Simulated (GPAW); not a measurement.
# CaMg2Bi2 (P-3m1): G0W0 on several meshes in GPAW

Wanted: mesh dependence and cost of G0W0 for CaMg2Bi2 (P-3m1).

Main program and level: GPAW 26.7.0; LDA and many-body steps on it, plane waves.

## 1. The structure

It takes space group P-3m1 (No. 164, trigonal). Conventional cell: a = 4.730 Å, b = 4.730 Å, c = 7.680 Å, α = 90.00°, β = 90.00°, γ = 120.00°. Nearest to Ca lie 6 Bi at 3.30 Å. Mg has 4 Bi at 2.90 to 2.98 Å nearest. Nearest to Bi lie 4 Mg at 2.90 to 2.98 Å and 3 Ca at 3.30 Å. Farther neighbours are not listed.

Coordinates:

```xyz
5
Lattice="4.7300 0.0000 0.0000 -2.3650 4.0963 0.0000 0.0000 0.0000 7.6800" Properties=species:S:1:pos:R:3 pbc="T T T"
Ca    0.0000    0.0000    0.0000
Mg    0.0000    2.7309    4.8376
Mg    2.3650    1.3654    2.8424
Bi    0.0000    2.7309    1.8601
Bi    2.3650    1.3654    5.8199
```

The cell and positions come from the Crystallography Open Database and are kept as given unless a step says otherwise. Spin-orbit coupling is left out unless a step names it.

## 2. Empty states on the mesh, 3×3×2 mesh, 251 bands

This step: GPAW 26.7.0; DFT, LDA, plane waves, PAW.

The sums over transitions need many empty states on a uniform mesh; this step solves for them.

run.py reads:

```python
import json
import numpy as np
from gpaw.mpi import world
from gpaw import GPAW

calc = GPAW('gs.gpw').fixed_density(kpts={'size': (3, 3, 2), 'gamma': True},
    parallel={'domain': 1, 'band': 1},
    txt='nscf.txt')
calc.diagonalize_full_hamiltonian(nbands=251)
calc.write('full.gpw', mode='all')
res = {}
kpts = calc.get_ibz_k_points()
res['kpts'] = kpts
res['eigenvalues'] = [calc.get_eigenvalues(kpt=k) for k in range(len(kpts))]
res['n_electrons'] = calc.get_number_of_electrons()

if world.rank == 0:
    with open('result.json', 'w') as f:
        json.dump(res, f, default=lambda x: x.tolist())
```

Command:

```sh
mpirun -n 4 gpaw python run.py
```

Numbers of over 12 decimals in the logs are rounded to 6 here.

What it wrote:

```text
Diagonalizing LCAO Hamiltonian
Converting LCAO to pw mode
convergence criteria:
- Maximum integral of absolute [eigenst]ate change: 4e-08 eV^2 / valence electron
maximum number of iterations: 100

SCF iterations
|iter     |     time |      energy | eigst |  dens |
|iter:   1|  |             | +0.49 |       |
|iter:   2|  |             | +0.19 |       |
|iter:   3|  |             | -0.11 |       |
[...]
|iter:  48|  |             | -6.18 |       |
|iter:  49|  |             | -6.26 |       |
[... further lines of this kind ...]
|iter:  68|  |             | -7.98c|       |
SCF steps: 68
  __  _  _
 | _ |_)|_||  |
 |__||  | ||/\| - 26.7.0

Input parameters:
  mode=PW(ecut=450.000000),
  convergence={'density': 1e-06, 'bands': -3},
  gpts=array([24, 24, 40]),
  kpts=MonkhorstPack(size=(3, 3, 2), gamma=True),
  maxiter=100,
  nbands=38,
  occupations=Occupations(name='fermi-dirac', width=0.001, fixmagmom=False),
  parallel={'domain': 1, 'band': 1},
  xc=XC(name='LDA')
Matrix size: 3273x3273
# Writing to full.gpw (mode='all')
  [... matrices ...]

timing:  # [seconds]
  Total: 27.602  # ━━━━━━━━━━━━━━━━━━━━━━━━━━━━━━━━━━━━━━━━━━━━━━━━━━━━━━━━━━
```

The job ended after 41 s (4 MPI ranks of AMD EPYC 9R14 (Zen 4), shared host; peak memory 3.5 GiB).

Numbers from this step:

* gap: 0.5314 eV
* k of the valence top: 0, 0, 0
* k of the conduction bottom: 0, 0, 0
* least direct gap: 0.5314 eV
* k points computed: 6
* lowest point of the top converged band, above the valence top: 65.9942 eV

On this mesh the gap is 0.531 eV.

## 3. 3×3×2

G0W0 replaces the xc potential by the self-energy, built once from these orbitals. Only a window of levels is corrected, while the sums run over the empty bands that the input names.

This step: G0W0 on LDA, plane waves, PAW.

run.py reads:

```python
import json
import numpy as np
from gpaw.mpi import world
from gpaw.response.g0w0 import G0W0

gw = G0W0('full.gpw',
    filename='gw',
    kpts=[0],
    bands=(28, 32),
    ecut=48,
    nbands=112,
    integrate_gamma='WS',
    ppa=True)
gw.calculate()
res = {mode: {k: v for k, v in r.items() if k != 'sigma_eskwn'}
       for mode, r in gw.all_results.items()}

if world.rank == 0:
    with open('result.json', 'w') as f:
        json.dump(res, f, default=lambda x: x.tolist())
```

Command:

```sh
mpirun -n 4 gpaw python run.py
```

What it wrote:

```text
Using integrator: PointIntegrator
FrequencyGridDescriptor(from 0.000+0.000j to 0.000+27.211j eV, 2 points)
Nonperiodic BCs:  [False False False]
Using integrator: PointIntegrator
FrequencyGridDescriptor(from 0.000+0.000j to 0.000+27.211j eV, 2 points)
Nonperiodic BCs:  [False False False]
  ___  _ _ _
 |   || | | |
 | | || | | |
 |__ ||_____|
 |___|

BZ k-points: Symmetries present (total): 12

  [... matrices ...]
18 k-points: 3 x 3 x 2 Monkhorst-Pack grid + [0.000000,0.000000,1/4]
6 k-points in the irreducible part of the Brillouin zone
       k-points in crystal coordinates                weights
   0:     0.00000000    0.00000000    0.00000000          1/18
   1:     0.00000000    0.00000000    0.50000000          1/18
   2:     0.33333333    0.00000000    0.00000000          6/18
   3:     0.33333333    0.00000000    0.50000000          6/18
   4:     0.33333333    0.33333333    0.00000000          2/18
   5:     0.33333333    0.33333333    0.50000000          2/18

Distributing spins, k-points and bands (1 x 1 x 4) over 4 processes
Number of blocks: 1

Quasi particle states:
k-points (IBZ indices): [0]
Band range: (28, 32)
  [... matrices ...]
Computational parameters:
Plane wave cut-off: 48 eV
Number of bands: 112
Coulomb cutoff: None
Broadening: 0.1 eV

fxc modes: GW
Kernel: RPA
Using Godby-Needs plasmon-pole approximation:
  Fitting energy: i*E0, E0 = 1.000 Hartree
Summing all q:

Calculating screened Coulomb potential
No Coulomb truncation
FrequencyGridDescriptor(from 0.000+0.000j to 0.000+27.211j eV, 2 points)
Removing empty qpoint cache files...

Calculating chi0 body with:
    Ground state adapter containing:
    Number of spins: 1
    Number of kpoints: 18
    Number of irreducible kpoints: 6
    Number of completely occupied states: 30
    Number of partially occupied states: 30
    Occupied states memory: 10.546875 M / cpu

    Linear response parametrization:
    q_c: [0.0, 0.0, 0.0]
    Number of frequency points: 2
    Planewave cutoff: 48.0
    Number of bands: 112
    Number of planewaves: 111
    Broadening (eta): 1e-06
    comm.size: 4
    kncomm.size: 4
    blockcomm.size: 1

    Memory estimate of potentially large arrays:
        chi0_wGG: 0.376007 M / cpu
Integrating chi0 body.

Symmetries of q_c:
    Direct symmetries (Uq -> q): 12
    Indirect symmetries (TUq -> q): 0
In total 12 allowed symmetries.

  [... matrices ...]
6 groups of equivalent kpoints. 66.666667% reduction.

Integral kind: response function
Integrating chi0 head and wings.

Symmetries of q_c:
    Direct symmetries (Uq -> q): 12
    Indirect symmetries (TUq -> q): 0
In total 12 allowed symmetries.

  [... matrices ...]
6 groups of equivalent kpoints. 66.666667% reduction.

Integral kind: response function wings

Calculating chi0 body with:
    Ground state adapter containing:
    Number of spins: 1
    Number of kpoints: 18
    Number of irreducible kpoints: 6
    Number of completely occupied states: 30
    Number of partially occupied states: 30
    Occupied states memory: 10.546875 M / cpu

[... the further q-points ...]

Results:
f:      Occupation numbers
eps:     KS-eigenvalues [eV]
vxc:     KS vxc [eV]
exx:     Exact exchange [eV]
sigma:   Self-energies [eV]
dsigma:  Self-energy derivatives
Z:       Renormalization factors
qp:      QP-energies [eV]

k-point 0 (0): (0.000, 0.000, 0.000)                GW
band       f     eps     vxc     exx   sigma  dsigma       Z      qp
                                                                   GW
  28   1.000   4.512 -13.030 -14.193   1.372  -0.264   0.791   4.678
  29   1.000   4.616 -13.050 -13.881   1.133  -0.263   0.792   4.856
  30   0.000   5.148 -12.106  -8.058  -3.023  -0.256   0.796   5.964
  31   0.000   5.517 -10.918  -6.849  -3.315  -0.269   0.788   6.112
```

Run time: 16 s. Hardware: 4 MPI ranks; peak memory 1.5 GiB; 61 s of CPU time.

This step gave:

- G0W0 gap on the points computed: 1.108 eV
- least direct G0W0 gap on the computed points: 1.108 eV
- Z at the valence top: 0.7915
- Z at the conduction bottom: 0.7961
- starting gap on the mesh: 0.5314 eV
- k of the valence top: 0, 0, 0
- k of the conduction bottom: 0, 0, 0

The gap on the mesh goes from 0.53 eV to 1.11 eV, a correction of +0.58 eV.

## 4. Empty states on the mesh, 3×3×1 mesh, 122 bands

This step: DFT, LDA, plane waves, PAW.

run.py reads:

```python
import json
import numpy as np
from gpaw.mpi import world
from gpaw import GPAW

calc = GPAW('gs.gpw').fixed_density(kpts={'size': (3, 3, 1), 'gamma': True},
    nbands=142,
    convergence={'bands': 122},
    txt='nscf.txt')
calc.write('full.gpw', mode='all')
res = {}
kpts = calc.get_ibz_k_points()
res['kpts'] = kpts
res['eigenvalues'] = [calc.get_eigenvalues(kpt=k) for k in range(len(kpts))]
res['n_electrons'] = calc.get_number_of_electrons()

if world.rank == 0:
    with open('result.json', 'w') as f:
        json.dump(res, f, default=lambda x: x.tolist())
```

Command:

```sh
mpirun -n 4 gpaw python run.py
```

What it wrote:

```text
Diagonalizing LCAO Hamiltonian
Converting LCAO to pw mode
convergence criteria:
- Maximum integral of absolute [eigenst]ate change: 4e-08 eV^2 / valence electron
maximum number of iterations: 100

SCF iterations
|iter     |     time |      energy | eigst |  dens |
|iter:   1|  |             | +3.65 |       |
|iter:   2|  |             | +2.35 |       |
|iter:   3|  |             | +1.27 |       |
[...]
|iter:  11|  |             | -6.01 |       |
|iter:  12|  |             | -6.91 |       |
|iter:  13|  |             | -7.55c|       |
SCF steps: 13
  __  _  _
 | _ |_)|_||  |
 |__||  | ||/\| - 26.7.0

Input parameters:
  mode=PW(ecut=450.000000),
  convergence={'bands': 122},
  gpts=array([24, 24, 40]),
  kpts=MonkhorstPack(size=(3, 3, 1), gamma=True),
  maxiter=100,
  nbands=142,
  occupations=Occupations(name='fermi-dirac', width=0.001, fixmagmom=False),
  parallel={},
  xc=XC(name='LDA')
# Writing to full.gpw (mode='all')
  [... matrices ...]

timing:  # [seconds]
  Total: 0.054  # ━━━━━━━━━━━━━━━━━━━━━━━━━━━━━━━━━━━━━━━━━━━━━━━━━━━━━━━━━━━
```

It took 9.5 s on 4 MPI ranks; peak memory 0.76 GiB.

Numbers from this step:

```
gap                                                           : 0.5314 eV
k of the valence top                                          : 0, 0, 0
k of the conduction bottom                                    : 0, 0, 0
least direct gap                                              : 0.5314 eV
k points computed                                             : 3
lowest point of the top converged band, above the valence top : 33.04 eV
```

On this mesh the gap is 0.531 eV.

## 5. 3×3×1

This step: G0W0 on LDA, plane waves, PAW.

run.py reads:

```python
import json
import numpy as np
from gpaw.mpi import world
from gpaw.response.g0w0 import G0W0

gw = G0W0('full.gpw',
    filename='gw',
    kpts=[0],
    bands=(28, 32),
    ecut=48,
    nbands=112,
    integrate_gamma='WS',
    ppa=True)
gw.calculate()
res = {mode: {k: v for k, v in r.items() if k != 'sigma_eskwn'}
       for mode, r in gw.all_results.items()}

if world.rank == 0:
    with open('result.json', 'w') as f:
        json.dump(res, f, default=lambda x: x.tolist())
```

Command:

```sh
mpirun -n 4 gpaw python run.py
```

What it wrote:

```text
Using integrator: PointIntegrator
FrequencyGridDescriptor(from 0.000+0.000j to 0.000+27.211j eV, 2 points)
Nonperiodic BCs:  [False False False]
Using integrator: PointIntegrator
FrequencyGridDescriptor(from 0.000+0.000j to 0.000+27.211j eV, 2 points)
Nonperiodic BCs:  [False False False]
  ___  _ _ _
 |   || | | |
 | | || | | |
 |__ ||_____|
 |___|

BZ k-points: Symmetries present (total): 12

  [... matrices ...]
9 k-points: 3 x 3 x 1 Monkhorst-Pack grid
3 k-points in the irreducible part of the Brillouin zone
       k-points in crystal coordinates                weights
   0:     0.00000000    0.00000000    0.00000000          1/9
   1:     0.33333333    0.00000000    0.00000000          6/9
   2:     0.33333333    0.33333333    0.00000000          2/9

Distributing spins, k-points and bands (1 x 1 x 4) over 4 processes
Number of blocks: 1

Quasi particle states:
k-points (IBZ indices): [0]
Band range: (28, 32)
  [... matrices ...]
Computational parameters:
Plane wave cut-off: 48 eV
Number of bands: 112
Coulomb cutoff: None
Broadening: 0.1 eV

fxc modes: GW
Kernel: RPA
Using Godby-Needs plasmon-pole approximation:
  Fitting energy: i*E0, E0 = 1.000 Hartree
Summing all q:

Calculating screened Coulomb potential
No Coulomb truncation
FrequencyGridDescriptor(from 0.000+0.000j to 0.000+27.211j eV, 2 points)
Removing empty qpoint cache files...

Calculating chi0 body with:
    Ground state adapter containing:
    Number of spins: 1
    Number of kpoints: 9
    Number of irreducible kpoints: 3
    Number of completely occupied states: 30
    Number of partially occupied states: 30
    Occupied states memory: 10.546875 M / cpu

    Linear response parametrization:
    q_c: [0.0, 0.0, 0.0]
    Number of frequency points: 2
    Planewave cutoff: 48.0
    Number of bands: 112
    Number of planewaves: 111
    Broadening (eta): 1e-06
    comm.size: 4
    kncomm.size: 4
    blockcomm.size: 1

    Memory estimate of potentially large arrays:
        chi0_wGG: 0.376007 M / cpu
Integrating chi0 body.

Symmetries of q_c:
    Direct symmetries (Uq -> q): 12
    Indirect symmetries (TUq -> q): 0
In total 12 allowed symmetries.

  [... matrices ...]
3 groups of equivalent kpoints. 66.666667% reduction.

Integral kind: response function
Integrating chi0 head and wings.

Symmetries of q_c:
    Direct symmetries (Uq -> q): 12
    Indirect symmetries (TUq -> q): 0
In total 12 allowed symmetries.

  [... matrices ...]
3 groups of equivalent kpoints. 66.666667% reduction.

Integral kind: response function wings

Calculating chi0 body with:
    Ground state adapter containing:
    Number of spins: 1
    Number of kpoints: 9
    Number of irreducible kpoints: 3
    Number of completely occupied states: 30
    Number of partially occupied states: 30
    Occupied states memory: 10.546875 M / cpu

[... the further q-points ...]

Results:
f:      Occupation numbers
eps:     KS-eigenvalues [eV]
vxc:     KS vxc [eV]
exx:     Exact exchange [eV]
sigma:   Self-energies [eV]
dsigma:  Self-energy derivatives
Z:       Renormalization factors
qp:      QP-energies [eV]

k-point 0 (0): (0.000, 0.000, 0.000)                GW
band       f     eps     vxc     exx   sigma  dsigma       Z      qp
                                                                   GW
  28   1.000   4.512 -13.030 -14.239   1.476  -0.268   0.789   4.722
  29   1.000   4.616 -13.050 -14.031   1.312  -0.271   0.787   4.877
  30   0.000   5.148 -12.106  -7.919  -3.202  -0.261   0.793   5.929
  31   0.000   5.517 -10.918  -6.900  -3.318  -0.271   0.787   6.068
```

Wall time 8.5 s (4 MPI ranks); peak memory 1.4 GiB; 33 s of CPU time.

Numbers from this step:

- G0W0 gap on the points computed: 1.051 eV
- least direct G0W0 gap on the computed points: 1.051 eV
- Z at the valence top: 0.7870
- Z at the conduction bottom: 0.7930
- starting gap on the mesh: 0.5314 eV
- k of the valence top: 0, 0, 0
- k of the conduction bottom: 0, 0, 0

Against G0W0 in GPAW (3×3×2 mesh, 112 bands, screening to 48 eV, Godby-Needs plasmon pole), the gap moves by −0.057 eV.

## 6. The runs together

Times are wall times on 4 MPI ranks of AMD EPYC 9R14 (Zen 4), shared host, good to a factor of about two.

| run | mesh | bands | screening cutoff (eV) | DFT gap (eV) | gap on the mesh (eV) | direct (eV) | time |
| --- | --- | --- | --- | --- | --- | --- | --- |
| 3×3×2 | 3×3×2 | 112 | 48 | 0.531 | 1.108 | 1.108 | 16 s |
| 3×3×1 | 3×3×1 | 112 | 48 | 0.531 | 1.051 | 1.051 | 8.5 s |

## 7. Summary of results

| Item | Value |
| --- | --- |
| 3×3×2 | 1.108 eV |
| 3×3×1 | 1.051 eV |
| known limits | not at the basis limit; no spin-orbit coupling; coarse k mesh |

What this shows: 3×3×1: −0.057 eV against 3×3×2. Bands and cutoff are finite, so the gap is not at the basis limit. The miss can reach some tenths of an eV and take either sign; the mesh is an error of its own. These stock PAW sets were not made for GW. In the G0W0 runs levels were corrected at 1 k point alone, so a gap called «on the mesh» is the least over those, and an edge elsewhere would be missed. The 3×3×2 mesh is coarse for this cell, which bears on the long-range parts of exchange and screening. Mesh or cutoff lie under what a gap needs, so these runs test behaviour and cost; their gaps are not to be quoted. Where an edge is built on 6p states of lead, bismuth or thallium, scalar-relativistic gaps usually stand too wide, by a few tenths to over one eV. The many-body steps are scalar-relativistic: spin-orbit coupling is not in them.

[Paths, hosts, dates, memory and timing lines, banners, echoed tables and standing remarks are left out of the program output.]

[Logs are printed without paths, hosts, clocks, repeated set-up lines and the standing remarks that a program may print on its own settings, such as how far it seeks lower states.]

[Runs of the session that timed out or met a known fault of the program may be left out.]

[Hosts, paths, dates, database ids (printed as entryN), source tags and the programs' standing remarks are cut or masked in the printed files.]
